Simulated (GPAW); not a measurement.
**Dielectric function and optical constants of BaO**

Symmetry: Fm-3m, No. 225, cubic system. Conventional cell: a = 5.500 Å, b = 5.500 Å, c = 5.500 Å, α = 90.00°, β = 90.00°, γ = 90.00°. Nearest to Ba lie 6 O at 2.75 Å. O has 6 Ba at 2.75 Å nearest. Farther neighbours and most contacts between anions are not listed.

- method: DFT, PBE, plane-wave PAW (GPAW data sets), scalar-relativistic, RPA, optical limit
- program: GPAW 26.7.0
- settings: response mesh 11×11×11, line width 0.15 eV, local field cutoff 50 eV, cutoff 500 eV, RPA kernel
- cost: 1 run, 9.7 s in all on 1 thread of Arm Neoverse V1, shared host (the runs of this entry)
- notes: The database entry behind the starting cell differs from later determinations by our own check (about 0.7 % short). In this version of GPAW the matrix elements of the optical limit are incomplete, which can lower ε − 1 by up to a tenth where first-row anions or d states rule, and shift it by more in d metals. Excitons and phonon-assisted transitions are missing; PBE gaps are as a rule too small, which pulls the onset down and ε∞ up. Distinct maxima of Im ε, read by a parabola through the highest points, lie at 6.65 eV (4.9), 7.61 eV (5.8), 8.44 eV (4.3) and 13.16 eV (1.5). Spin-orbit coupling is left out although heavy atoms are present.
- electronic dielectric constant ε∞, mean over x, y and z (by symmetry where fewer were run) (RPA): 4.08
- main peak of Im epsilon, first axis: 7.61 eV
- centre of weight of the strongest loss peak in the window, first axis: 10.9 eV

At this level (PBE, RPA) BaO has ε∞ = 4.08 and n = 2.03 at 1550 nm, and Im ε peaks at 7.6 eV. Local fields change the static value along x from 4.47 to 4.08 (-9 %).

[Hosts, paths, dates, database ids (printed as entryN), source tags and the programs' standing remarks are cut or masked in the printed files.]
